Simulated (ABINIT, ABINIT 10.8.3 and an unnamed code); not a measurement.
# Do two plane-wave codes agree on LiGeN (P6_3mc)?

At matched settings, how closely do two programs agree for LiGeN (P6_3mc)?

Method: PBE and many-body steps on it, plane waves, in ABINIT 10.8.3 and the unnamed code.

### 1. Starting point

The structure is hexagonal, space group P6_3mc (No. 186). Conventional cell: a = 3.012 Å, b = 3.012 Å, c = 9.419 Å, α = 90.00°, β = 90.00°, γ = 120.00°. Nearest to Li lie 3 N at 2.18 Å. Ge has 3 N at 2.00 Å nearest. Nearest to N lie 3 Ge at 2.00 Å and 3 Li at 2.18 Å. Farther neighbours and most contacts between anions are not listed.

The cell and positions are those that the Materials Project relaxed with its own functionals (PBE, PBE+U or r2SCAN), kept fixed.

### 2. Empty states on the mesh, 3×3×1 mesh, 156 bands

This step: ABINIT 10.8.3; DFT, PBE, plane waves, norm-conserving pseudopotentials.

The sums over transitions need many empty states on a uniform mesh; this step solves for them.

run.abi

```
acell 3*1.0 Angstrom
rprim 
  3.012408535488 -0.000000000022 0.000000000000
  -1.506204267725 2.608822318321 0.000000000000
  0.000000000000 0.000000000000 9.419459000000
ntypat 3
znucl 3 32 7
natom 6
typat 1 1 2 2 3 3
xred 
  0.666666666667 0.333333333333 0.743392000000
  0.333333333333 0.666666666667 0.243392000000
  -0.000000000000 -0.000000000000 0.498023000000
  -0.000000000000 -0.000000000000 0.998023000000
  0.333333333333 0.666666666667 0.603223000000
  0.666666666667 0.333333333333 0.103223000000
pp_dirpath "pseudos"
pseudos "Li.upf, Ge.upf, N.upf"
ecut 36
ngkpt 3 3 1
nshiftk 1
shiftk 0 0 0
kptopt 1
chksymbreak 0
iscf -2
irdden 1
istwfk *1
nband 156
nbdbuf 14
tolwfr 1e-09
nstep 60
prtvol 0
indata_prefix "in"
outdata_prefix "out"
tmpdata_prefix "tmp"
```

Command:

```bash
OMP_NUM_THREADS=1 mpirun -n 4 abinit run.abi > log
```

Numbers of over 12 decimals in the logs are rounded to 6 here.

The program printed:

```text
.Version 10.8.3 of ABINIT. v10.8.2 released Aug 2026.

 Symmetries : space group P6_3 m c (#186); Bravais hP (primitive hexag.)
[... echo of the input left out ...]
== DATASET  1 ==================================================================
-   mpi_nproc: 4, omp_nthreads: 1 (-1 if OMP is not activated)
-    --> not optimal distribution: autoparal keyword recommended in input file <--

--- !DatasetInfo
iteration_state: {dtset: 1, }
dimensions: {natom: 6, nkpt: 3, mband: 156, nsppol: 1, nspinor: 1, nspden: 1, mpw: 5227, }
cutoff_energies: {ecut:  36.0, pawecutdg:  -1.0, }
[...]
2.75988    2.75988    2.75990    2.76613    2.80998    2.80998    2.81160    2.81160
   2.81637    2.83694    2.84511    2.84511    2.85062    2.85062    2.88519    2.89445
   2.89449    2.90300    2.92175    2.92243
 prteigrs : prtvol=0 or 1, do not print more k-points.

== END DATASET(S) ==============================================================
================================================================================

 -outvars: echo values of variables after computation  --------
            nband         156
             nkpt           3
          spgroup         186
 [... the other variables as echoed above ...]

 Calculation completed.
```

Run time: 27 s. Hardware: 4 MPI ranks of Arm Neoverse V2, shared host; peak memory 0.36 GiB; 1.8 min of CPU time.

This step gave:

```yaml
gap: 2.611 eV
k_of_the_valence_top: 0.3333, 0.3333, 0
k_of_the_conduction_bottom: 0.3333, 0.3333, 0
least_direct_gap: 2.611 eV
k_points_computed: 3
lowest_point_of_the_top_converged_band_above_the_valence_top: 71.8925 eV
```

On this mesh the gap is 2.611 eV.

The density comes from a self-consistent run that is not shown.

### 3. Screening, 3×3×1 mesh, 71 bands, screening to 114.3 eV

The RPA dielectric matrix is built and inverted for each q.

This step: RPA screening on PBE, plane waves, norm-conserving pseudopotentials.

Edit run.abi of step 2 so:

```diff
@@ -24,10 +24,11 @@
 chksymbreak 0
-iscf -2
-irdden 1
 istwfk *1
-nband 156
-nbdbuf 14
-tolwfr 1e-09
-nstep 60
-prtvol 0
+occopt 1
+irdwfk 1
+optdriver 3
+nband 71
+ecuteps 4.2
+inclvkb 2
+awtr 1
+symchi 1
 indata_prefix "in"
```

The program printed:

```text
.Version 10.8.3 of ABINIT. v10.8.2 released Aug 2026.

 Symmetries : space group P6_3 m c (#186); Bravais hP (primitive hexag.)
[... echo of the input left out ...]
== DATASET  1 ==================================================================
-   mpi_nproc: 4, omp_nthreads: 1 (-1 if OMP is not activated)

--- !DatasetInfo
iteration_state: {dtset: 1, }
dimensions: {natom: 6, nkpt: 3, mband: 71, nsppol: 1, nspinor: 1, nspden: 1, mpw: 5227, }
cutoff_energies: {ecut:  36.0, pawecutdg:  -1.0, }
electrons: {nelect:   4.40000000E+01, charge:   0.00000000E+00, occopt:   1.00000000E+00, tsmear:   1.00000000E-02, }

 SCREENING: Calculation of the susceptibility and dielectric matrices

 Based on a program developped by R.W. Godby, V. Olevano, G. Onida, and L. Reining.
 Incorporated in ABINIT by V. Olevano, G.-M. Rignanese, and M. Torrent.
.Using double precision arithmetic ; gwpc =  8

[... cell and pseudopotentials left out ...]
--------------------------------------------------------------------------------

 ==== K-mesh for the wavefunctions ====
 Number of points in the irreducible wedge :     3
[... list of points left out ...]
 Together with 12 symmetry operations and time-reversal symmetry
 yields     9 points in the full Brillouin Zone.

 ==== Q-mesh for the screening function ====
 Number of points in the irreducible wedge :     3
[... list of points left out ...]
 Together with 12 symmetry operations and time-reversal symmetry
 yields     9 points in the full Brillouin Zone.

 setmesh: FFT mesh size selected  =    18x   18x   72
          total number of points  =        23328

 vcoul_init : cutoff-mode = AUXILIARY_FUNCTION
 q-points for optical limit:   1
     1)      0.000010    0.000020    0.000030

- screening: taking advantage of time-reversal symmetry
- Maximum band index for partially occupied states nbvw = 22
- Remaining bands to be divided among processors   nbcw = 49
- Number of bands treated by each node ~12

 Number of electrons calculated from density =   44.0000; Expected =   44.0000
 average of density, n =  0.088079
 r_s =    1.3943
 omega_plasma =   28.6280 [eV]

 calculating chi0 at frequencies [eV] :
  1    0.000000E+00    0.000000E+00
  2    0.000000E+00    2.862803E+01

--------------------------------------------------------------------------------
  q-point number  1        q = ( 0.000000, 0.000000, 0.000000) [r.l.u.]
--------------------------------------------------------------------------------
[... chi0 elements left out ...]
 For q-point:  0.000010 0.000020 0.000030
  dielectric constant =  11.9728
  dielectric constant without local fields =  13.5160

  Average fulfillment of the sum rule on Im[epsilon] for q-point    1 :     43.45  [%]
[... wings left out ...]
  q-point number  2        q = ( 0.333333, 0.000000, 0.000000) [r.l.u.]
--------------------------------------------------------------------------------
[... chi0 elements left out ...]
  Average fulfillment of the sum rule on Im[epsilon] for q-point    2 :     41.83  [%]

 [... 1 further q-points ...]
```

Elapsed: 6.8 s, on 4 MPI ranks; peak memory 0.65 GiB; 27 s of CPU time.

Numbers from this step:

```
ε∞ with local fields, on this mesh, along the program's q direction : 11.97
the same without local fields                                       : 13.52
plasma frequency                                                    : 28.63 eV
plane waves in the screening matrix                                 : 215
```

Local fields lower ε∞ by 11 %. On a Γ-centred mesh this coarse the value itself is usually too large, while a short band sum pulls it down.

### 4. ABINIT, norm-conserving, Godby-Needs plasmon pole

The self-energy is evaluated for the states that the input lists, and the levels follow from it, in one-shot runs by the linearised quasiparticle equation.

This step: G0W0 on PBE, plane waves, norm-conserving pseudopotentials.

Edit run.abi of step 3 so:

```diff
@@ -27,8 +27,17 @@
 irdwfk 1
-optdriver 3
+optdriver 4
 nband 71
+gwcalctyp 0
+ecutsigx 36
+symsigma 1
+nkptgw 2
+kptgw 
+  0.3333333333 0.3333333333 0.0000000000
+  0.0000000000 0.0000000000 0.0000000000
+bdgw 
+  21 24
+  18 24
 ecuteps 4.2
-inclvkb 2
-awtr 1
-symchi 1
+irdscr 1
+ppmodel 1
 indata_prefix "in"
```

The program printed:

```text
.Version 10.8.3 of ABINIT. v10.8.2 released Aug 2026.

 Symmetries : space group P6_3 m c (#186); Bravais hP (primitive hexag.)
[... echo of the input left out ...]
== DATASET  1 ==================================================================
-   mpi_nproc: 4, omp_nthreads: 1 (-1 if OMP is not activated)

--- !DatasetInfo
iteration_state: {dtset: 1, }
dimensions: {natom: 6, nkpt: 3, mband: 71, nsppol: 1, nspinor: 1, nspden: 1, mpw: 5227, }
cutoff_energies: {ecut:  36.0, pawecutdg:  -1.0, }
electrons: {nelect:   4.40000000E+01, charge:   0.00000000E+00, occopt:   1.00000000E+00, tsmear:   1.00000000E-02, }

 SIGMA: Calculation of the GW corrections

 Based on a program developped by R.W. Godby, V. Olevano, G. Onida, and L. Reining.
 Incorporated in ABINIT by V. Olevano, G.-M. Rignanese, and M. Torrent.
.Using double precision arithmetic ; gwpc =  8

[... cell and pseudopotentials left out ...]
--------------------------------------------------------------------------------

 ==== K-mesh for the wavefunctions ====
 Number of points in the irreducible wedge :     3
[... list of points left out ...]
 Together with 12 symmetry operations and time-reversal symmetry
 yields     9 points in the full Brillouin Zone.

 ==== Q-mesh for screening function ====
 Number of points in the irreducible wedge :     3
[... list of points left out ...]
 Together with 12 symmetry operations and time-reversal symmetry
 yields     9 points in the full Brillouin Zone.

 vcoul_init : cutoff-mode = AUXILIARY_FUNCTION
 q-points for optical limit:   1
     1)      0.000010    0.000020    0.000030
 setmesh: FFT mesh size selected  =    27x   27x  100
          total number of points  =        72900

 Number of electrons calculated from density =   44.0000; Expected =   44.0000
 average of density, n =  0.088079
 r_s =    1.3943
 omega_plasma =   28.6280 [eV]

 === KS Band Gaps ===
  >>>> For spin  1
   Minimum direct gap =   2.6112 [eV], located at k-point      :   0.3333  0.3333  0.0000
   Fundamental gap    =   2.6112 [eV], Top of valence bands at :   0.3333  0.3333  0.0000
                                       Bottom of conduction at :   0.3333  0.3333  0.0000
 SIGMA fundamental parameters:
 PLASMON POLE MODEL  1
 number of plane-waves for SigmaX                 5227
 number of plane-waves for SigmaC and W            215
 number of plane-waves for wavefunctions          5227
 number of bands                                    71
 number of independent spin polarizations            1
 number of spinorial components                      1
 number of k-points in IBZ                           3
 number of q-points in IBZ                           3
 number of symmetry operations                      12
 number of k-points in BZ                            9
 number of q-points in BZ                            9
 number of frequencies for dSigma/dE                 9
 frequency step for dSigma/dE [eV]                0.25
 number of omega for Sigma on real axis              0
 max omega for Sigma on real axis  [eV]           0.00
 zcut for avoiding poles [eV]                     0.10

 EPSILON^-1 parameters (SCR file):
 dimension of the eps^-1 matrix on file            215
 dimension of the eps^-1 matrix used               215
 number of plane-waves for wavefunctions          5227
 number of bands                                    71
 number of q-points in IBZ                           3
 number of frequencies                               2
 number of real frequencies                          1
 number of imag frequencies                          1

 matrix elements of self-energy operator (all in [eV])

 Perturbative Calculation

--- !SelfEnergy_ee
iteration_state: {dtset: 1, }
kpoint     : [   0.333,    0.333,    0.000, ]
spin       : 1
KS_gap     :    2.611
QP_gap     :    3.680
Delta_QP_KS:    1.069
data: !SigmaeeData |
     Band     E0 <VxcDFT>   SigX SigC(E0)      Z dSigC/dE  Sig(E)    E-E0       E
       21   2.661 -12.067 -15.215   2.416   0.789  -0.267 -12.645  -0.578   2.082
       22   3.782 -13.602 -16.551   2.409   0.787  -0.271 -14.026  -0.425   3.358
       23   6.394 -11.545  -7.315  -3.425   0.800  -0.250 -10.901   0.644   7.038
       24   6.394 -11.545  -7.315  -3.425   0.800  -0.250 -10.901   0.644   7.038

--- !SelfEnergy_ee
iteration_state: {dtset: 1, }
kpoint     : [   0.000,    0.000,    0.000, ]
spin       : 1
KS_gap     :    2.863
QP_gap     :    3.304
Delta_QP_KS:    0.441
data: !SigmaeeData |
     Band     E0 <VxcDFT>   SigX SigC(E0)      Z dSigC/dE  Sig(E)    E-E0       E
       18   2.830 -17.416 -21.052   4.172   0.760  -0.316 -17.008   0.407   3.237
       19   2.830 -17.416 -21.052   4.172   0.760  -0.316 -17.008   0.407   3.237
       20   2.831 -17.416 -21.052   4.172   0.760  -0.316 -17.008   0.408   3.239
       21   2.831 -17.416 -21.052   4.172   0.760  -0.316 -17.008   0.408   3.239
       22   3.645 -14.894 -17.982   3.224   0.770  -0.300 -14.790   0.104   3.749
       23   6.507 -12.738  -8.133  -3.921   0.798  -0.253 -12.193   0.546   7.053
       24   7.465 -13.785  -8.696  -4.064   0.792  -0.263 -12.973   0.812   8.277

== END DATASET(S) ==============================================================
================================================================================

 -outvars: echo values of variables after computation  --------
           etotal      0.0000000000E+00
            nband          71
             nkpt           3
          spgroup         186
 [... the other variables as echoed above ...]

 Calculation completed.
```

Wall time 4.9 s (4 MPI ranks); peak memory 0.43 GiB.

Numbers from this step:

```yaml
g0w0_gap_on_the_points_computed: 3.289 eV
starting_gap_on_the_mesh: 2.611 eV
k_of_the_valence_top: 0, 0, 0
k_of_the_conduction_bottom: 0.3333, 0.3333, 0
z_at_the_valence_top: 0.77
z_at_the_conduction_bottom: 0.8
least_direct_g0w0_gap_on_the_computed_points: 3.304 eV
```

The gap on the mesh goes from 2.61 eV to 3.29 eV, a correction of +0.68 eV.

### 5. Screening, 3×3×1 mesh, 71 bands, screening to 114.3 eV

This step: RPA screening on PBE, plane waves, norm-conserving pseudopotentials.

Edit run.abi of step 4 so:

```diff
@@ -27,17 +27,14 @@
 irdwfk 1
-optdriver 4
+optdriver 3
 nband 71
-gwcalctyp 0
-ecutsigx 36
-symsigma 1
-nkptgw 2
-kptgw 
-  0.3333333333 0.3333333333 0.0000000000
-  0.0000000000 0.0000000000 0.0000000000
-bdgw 
-  21 24
-  18 24
 ecuteps 4.2
-irdscr 1
-ppmodel 1
+inclvkb 2
+awtr 1
+symchi 1
+gwcalctyp 2
+nfreqre 16
+freqremax 40 eV
+nfreqim 8
+spmeth 1
+nomegasf 120
 indata_prefix "in"
```

The program printed:

```text
.Version 10.8.3 of ABINIT. v10.8.2 released Aug 2026.

 Symmetries : space group P6_3 m c (#186); Bravais hP (primitive hexag.)
[... echo of the input left out ...]
== DATASET  1 ==================================================================
-   mpi_nproc: 4, omp_nthreads: 1 (-1 if OMP is not activated)

--- !DatasetInfo
iteration_state: {dtset: 1, }
dimensions: {natom: 6, nkpt: 3, mband: 71, nsppol: 1, nspinor: 1, nspden: 1, mpw: 5227, }
cutoff_energies: {ecut:  36.0, pawecutdg:  -1.0, }
electrons: {nelect:   4.40000000E+01, charge:   0.00000000E+00, occopt:   1.00000000E+00, tsmear:   1.00000000E-02, }

 SCREENING: Calculation of the susceptibility and dielectric matrices

 Based on a program developped by R.W. Godby, V. Olevano, G. Onida, and L. Reining.
 Incorporated in ABINIT by V. Olevano, G.-M. Rignanese, and M. Torrent.
.Using double precision arithmetic ; gwpc =  8

[... cell and pseudopotentials left out ...]
--------------------------------------------------------------------------------

 ==== K-mesh for the wavefunctions ====
 Number of points in the irreducible wedge :     3
[... list of points left out ...]
 Together with 12 symmetry operations and time-reversal symmetry
 yields     9 points in the full Brillouin Zone.

 ==== Q-mesh for the screening function ====
 Number of points in the irreducible wedge :     3
[... list of points left out ...]
 Together with 12 symmetry operations and time-reversal symmetry
 yields     9 points in the full Brillouin Zone.

 setmesh: FFT mesh size selected  =    18x   18x   72
          total number of points  =        23328

 vcoul_init : cutoff-mode = AUXILIARY_FUNCTION
 q-points for optical limit:   1
     1)      0.000010    0.000020    0.000030

- screening: taking advantage of time-reversal symmetry
- Maximum band index for partially occupied states nbvw = 22
- Remaining bands to be divided among processors   nbcw = 49
- Number of bands treated by each node ~12

 Number of electrons calculated from density =   44.0000; Expected =   44.0000
 average of density, n =  0.088079
 r_s =    1.3943
 omega_plasma =   28.6280 [eV]

 calculating chi0 at frequencies [eV] :
  1    0.000000E+00    0.000000E+00
  2    2.666667E+00    0.000000E+00
  3    5.333333E+00    0.000000E+00
[...]
23    0.000000E+00    7.291061E+01
 24    0.000000E+00    1.026589E+02

--------------------------------------------------------------------------------
  q-point number  1        q = ( 0.000000, 0.000000, 0.000000) [r.l.u.]
--------------------------------------------------------------------------------
[... chi0 elements left out ...]
  [... further frequencies ...]

 No. of calculated frequencies >  15, stop printing
 For q-point:  0.000010 0.000020 0.000030
  dielectric constant =  12.1863
  dielectric constant without local fields =  13.7873

  Average fulfillment of the sum rule on Im[epsilon] for q-point    1 :     43.45  [%]
[... wings left out ...]
  q-point number  2        q = ( 0.333333, 0.000000, 0.000000) [r.l.u.]
--------------------------------------------------------------------------------
[... chi0 elements left out ...]
  [... further frequencies ...]

 No. of calculated frequencies >  15, stop printing
  Average fulfillment of the sum rule on Im[epsilon] for q-point    2 :     41.83  [%]

 [... 1 further q-points ...]
```

The job ended after 8.2 s (4 MPI ranks; peak memory 0.72 GiB).

This step gave:

```yaml
eps_infinity_with_local_fields_on_this_mesh_along_the_program_s_q_direction: 12.19
the_same_without_local_fields: 13.79
plasma_frequency: 28.63 eV
plane_waves_in_the_screening_matrix: 215
```

(Part 1 of 2 ends here.)

[Paths, hosts, dates, memory and timing lines, banners, echoed tables and standing remarks are left out of the program output.]

[Logs are printed without paths, hosts, clocks, repeated set-up lines and the standing remarks that a program may print on its own settings, such as how far it seeks lower states.]

[Runs of the session that timed out or met a known fault of the program may be left out.]

[Hosts, paths, dates, database ids (printed as entryN), source tags and the programs' standing remarks are cut or masked in the printed files.]

[G0W0 gaps are taken among the corrected bands and points alone; a level outside them can change the order at an edge.]

[Where the unnamed code stands beside ABINIT at settings called matched, ABINIT's density can come from a denser mesh and the files from another edition; pairs whose starting gaps differed by over 0.03 eV were left out, so agreement reads better than it is.]
